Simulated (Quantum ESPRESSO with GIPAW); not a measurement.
# Solid-state NMR of KY3F10 by GIPAW

Wanted: NMR shieldings for each site of KY3F10.

Calculated with Quantum ESPRESSO with GIPAW 8.0dev (patched build); DFT, PBEsol, plane-wave PAW (pslibrary 1.0.0 recipes), scalar-relativistic, GIPAW; a patched development version of the program.

## Step 1: The starting structure

Symmetry: R3m, No. 160, trigonal system. Conventional cell: a = 8.939 Å, b = 8.939 Å, c = 10.020 Å, α = 90.00°, β = 90.00°, γ = 120.00°. Y has 7 F at 2.14 to 2.71 Å nearest. Nearest to K lie 7 F at 2.59 to 3.05 Å. Nearest to F lie 2 Y at 2.14 Å. Nearest to F lie 2 Y at 2.21 to 2.23 Å and 1 K at 3.05 Å. Nearest to F lie 1 K at 2.59 Å and 3 Y at 2.71 Å. Farther neighbours and most contacts between anions are not listed.

Structure file:

```cif
data_structure
_symmetry_space_group_name_H-M 'R3m:H'
_symmetry_Int_Tables_number 160
_cell_length_a 8.9389
_cell_length_b 8.9389
_cell_length_c 10.0198
_cell_angle_alpha 90.000
_cell_angle_beta 90.000
_cell_angle_gamma 120.000
_cell_volume 693.36
loop_
_atom_site_label
_atom_site_type_symbol
_atom_site_symmetry_multiplicity
_atom_site_Wyckoff_symbol
_atom_site_fract_x
_atom_site_fract_y
_atom_site_fract_z
_atom_site_occupancy
Y1 Y 9 b 0.31750 0.15875 0.67572 1
K1 K 3 a 0.00000 0.00000 0.06386 1
F1 F 9 b 0.09513 0.90487 0.68141 1
F2 F 18 c 0.33100 0.02341 0.49500 1
F3 F 3 a 0.00000 0.00000 0.32274 1
```

The cell is a computed entry of the Materials Project; it need not be the form that is stable at ambient conditions.

This structure had its atoms relaxed beforehand (DFT, PBEsol, plane-wave PAW (pslibrary 1.0.0 recipes), Quantum ESPRESSO with GIPAW), starting from the database entry, since shieldings follow bond lengths closely.

## Step 2: The SCF step

GIPAW is a response on top of the ground state, so the wavefunctions come first. Their errors pass straight into the induced current, hence the tight threshold. No empty states are asked for: the response is solved without them. The mesh has a spacing of 0.35 Å⁻¹ at most. The PAW files were made with ld1.x from the pslibrary 1.0.0 recipes, with GIPAW reconstruction switched on (the recipe of F slightly mended, as the packaged one fails to give a sound file).

scf.in reads:

```
&control
  calculation = 'scf'
  prefix = 'x'
  outdir = './tmp/'
  pseudo_dir = './'
/
&system
  ibrav = 0
  nat = 14
  ntyp = 3
  ecutwfc = 55
  ecutrho = 330
  nbnd = 56
/
&electrons
  conv_thr = 1.0d-10
  mixing_beta = 0.7
  electron_maxstep = 100
/
ATOMIC_SPECIES
  Y 88.906 Y.pbesol-spn-kjpaw_psl.1.0.0-gipaw.UPF
  K 39.098 K.pbesol-spn-kjpaw_psl.1.0.0-gipaw.UPF
  F 18.998 F.pbesol-n-kjpaw_psl.1.0.0-gipaw.UPF
CELL_PARAMETERS angstrom
  4.46946289 2.58044560 3.33993841
  -4.46946289 2.58044560 3.33993841
  0.00000000 -5.16089121 3.33993841
ATOMIC_POSITIONS crystal
  Y -0.00677741 0.51697171 0.51697171
  Y 0.51697171 -0.00677741 0.51697171
  Y 0.51697171 0.51697171 -0.00677741
  K 0.06385602 0.06385602 0.06385602
  F 0.77654234 0.49114440 0.77654234
  F 0.77654234 0.77654234 0.49114440
  F 0.82599681 0.18741710 0.47159048
  F 0.82599681 0.47159048 0.18741710
  F 0.49114440 0.77654234 0.77654234
  F 0.47159048 0.18741710 0.82599681
  F 0.47159048 0.82599681 0.18741710
  F 0.32273911 0.32273911 0.32273911
  F 0.18741710 0.47159048 0.82599681
  F 0.18741710 0.82599681 0.47159048
K_POINTS automatic
  3 3 3 0 0 0
```

Run with:

```console
mpirun -np 4 pw.x -nk 4 -in scf.in > scf.out
```

The log of the run:

```text
using ibrav=0 with symmetry is DISCOURAGED, use correct ibrav instead

     bravais-lattice index     =            0
     lattice parameter (alat)  =      11.6168  a.u.
     unit-cell volume          =    1559.6831 (a.u.)^3
     number of atoms/cell      =           14
     number of atomic types    =            3
     number of electrons       =       112.00
     number of Kohn-Sham states=           56
     kinetic-energy cutoff     =      55.0000  Ry
     charge density cutoff     =     330.0000  Ry
     scf convergence threshold =      1.0E-10
     mixing beta               =       0.7000
     number of iterations used =            8  plain     mixing
     Exchange-correlation= SLA-PW-PSX-PSC
                           (   1   4  10   8   0   0   0)
[...]
Y                11.00    88.90600     Y ( 1.00)
     K                 9.00    39.09800     K ( 1.00)
     F                 7.00    18.99800     F ( 1.00)

      6 Sym. Ops. (no inversion) found
[...]
number of k points=     6
[...]
Dense  grid:   157957 G-vectors     FFT dimensions: (  72,  72,  72)

     Smooth grid:    86021 G-vectors     FFT dimensions: (  60,  60,  60)

     Check: negative core charge=   -0.000003

     Initial potential from superposition of free atoms

     starting charge     111.9701, renormalised to     112.0000
     Starting wfcs are   87 randomized atomic wfcs

     Self-consistent Calculation

     iteration #  1     ecut=    55.00 Ry     beta= 0.70
     Davidson diagonalization with overlap
     ethr =  1.00E-02,  avg # of iterations =  1.0

     total energy              =   -1536.19660515 Ry
     estimated scf accuracy    <       2.10342454 Ry

     iteration #  2     ecut=    55.00 Ry     beta= 0.70
     Davidson diagonalization with overlap
     ethr =  1.88E-03,  avg # of iterations =  4.5

     total energy              =   -1536.72146336 Ry
     estimated scf accuracy    <       2.44128189 Ry

     iteration #  3     ecut=    55.00 Ry     beta= 0.70
     Davidson diagonalization with overlap
     ethr =  1.88E-03,  avg # of iterations =  2.8

     total energy              =   -1537.16525404 Ry
     estimated scf accuracy    <       0.02150675 Ry

[...]
total energy              =   -1537.19391782 Ry
[...]
iteration # 12     ecut=    55.00 Ry     beta= 0.70
     Davidson diagonalization with overlap
     ethr =  1.61E-11,  avg # of iterations =  3.3

     total energy              =   -1537.19391783 Ry
     estimated scf accuracy    <          1.2E-09 Ry

     iteration # 13     ecut=    55.00 Ry     beta= 0.70
     Davidson diagonalization with overlap
     ethr =  1.08E-12,  avg # of iterations =  2.7

     End of self-consistent calculation
     [one-electron energies left out]

!    total energy              =   -1537.19391783 Ry
     total all-electron energy =    -23497.287367 Ry
     estimated scf accuracy    <          9.7E-11 Ry

     The total energy is the sum of the following terms:
     one-electron contribution =    -396.16475235 Ry
     hartree contribution      =     258.56798327 Ry
     xc contribution           =    -159.47366429 Ry
     ewald contribution        =    -487.75567232 Ry
     one-center paw contrib.   =    -752.36781215 Ry

     convergence has been achieved in  13 iterations
[...]
JOB DONE.
```

Wall time 70 s (4 MPI ranks of Arm Neoverse V1, shared host); peak memory 1.3 GiB.

It converged in 13 cycles to an estimated accuracy of 1e-10 Ry, on 6 irreducible k-points.

[end of part 1 of 2]

[Banner, clock, file and message-heading lines were taken out of the pw.x and gipaw.x logs.]

[Logs are printed without paths, hosts, clocks, repeated set-up lines and the standing remarks that a program may print on its own settings, such as how far it seeks lower states.]

[Hosts, paths, dates, database ids (printed as entryN), source tags and the programs' standing remarks are cut or masked in the printed files.]

[Where no reference line passes its bar on scatter, no shift is given, so a measured shift of this compound may stand uncompared.]
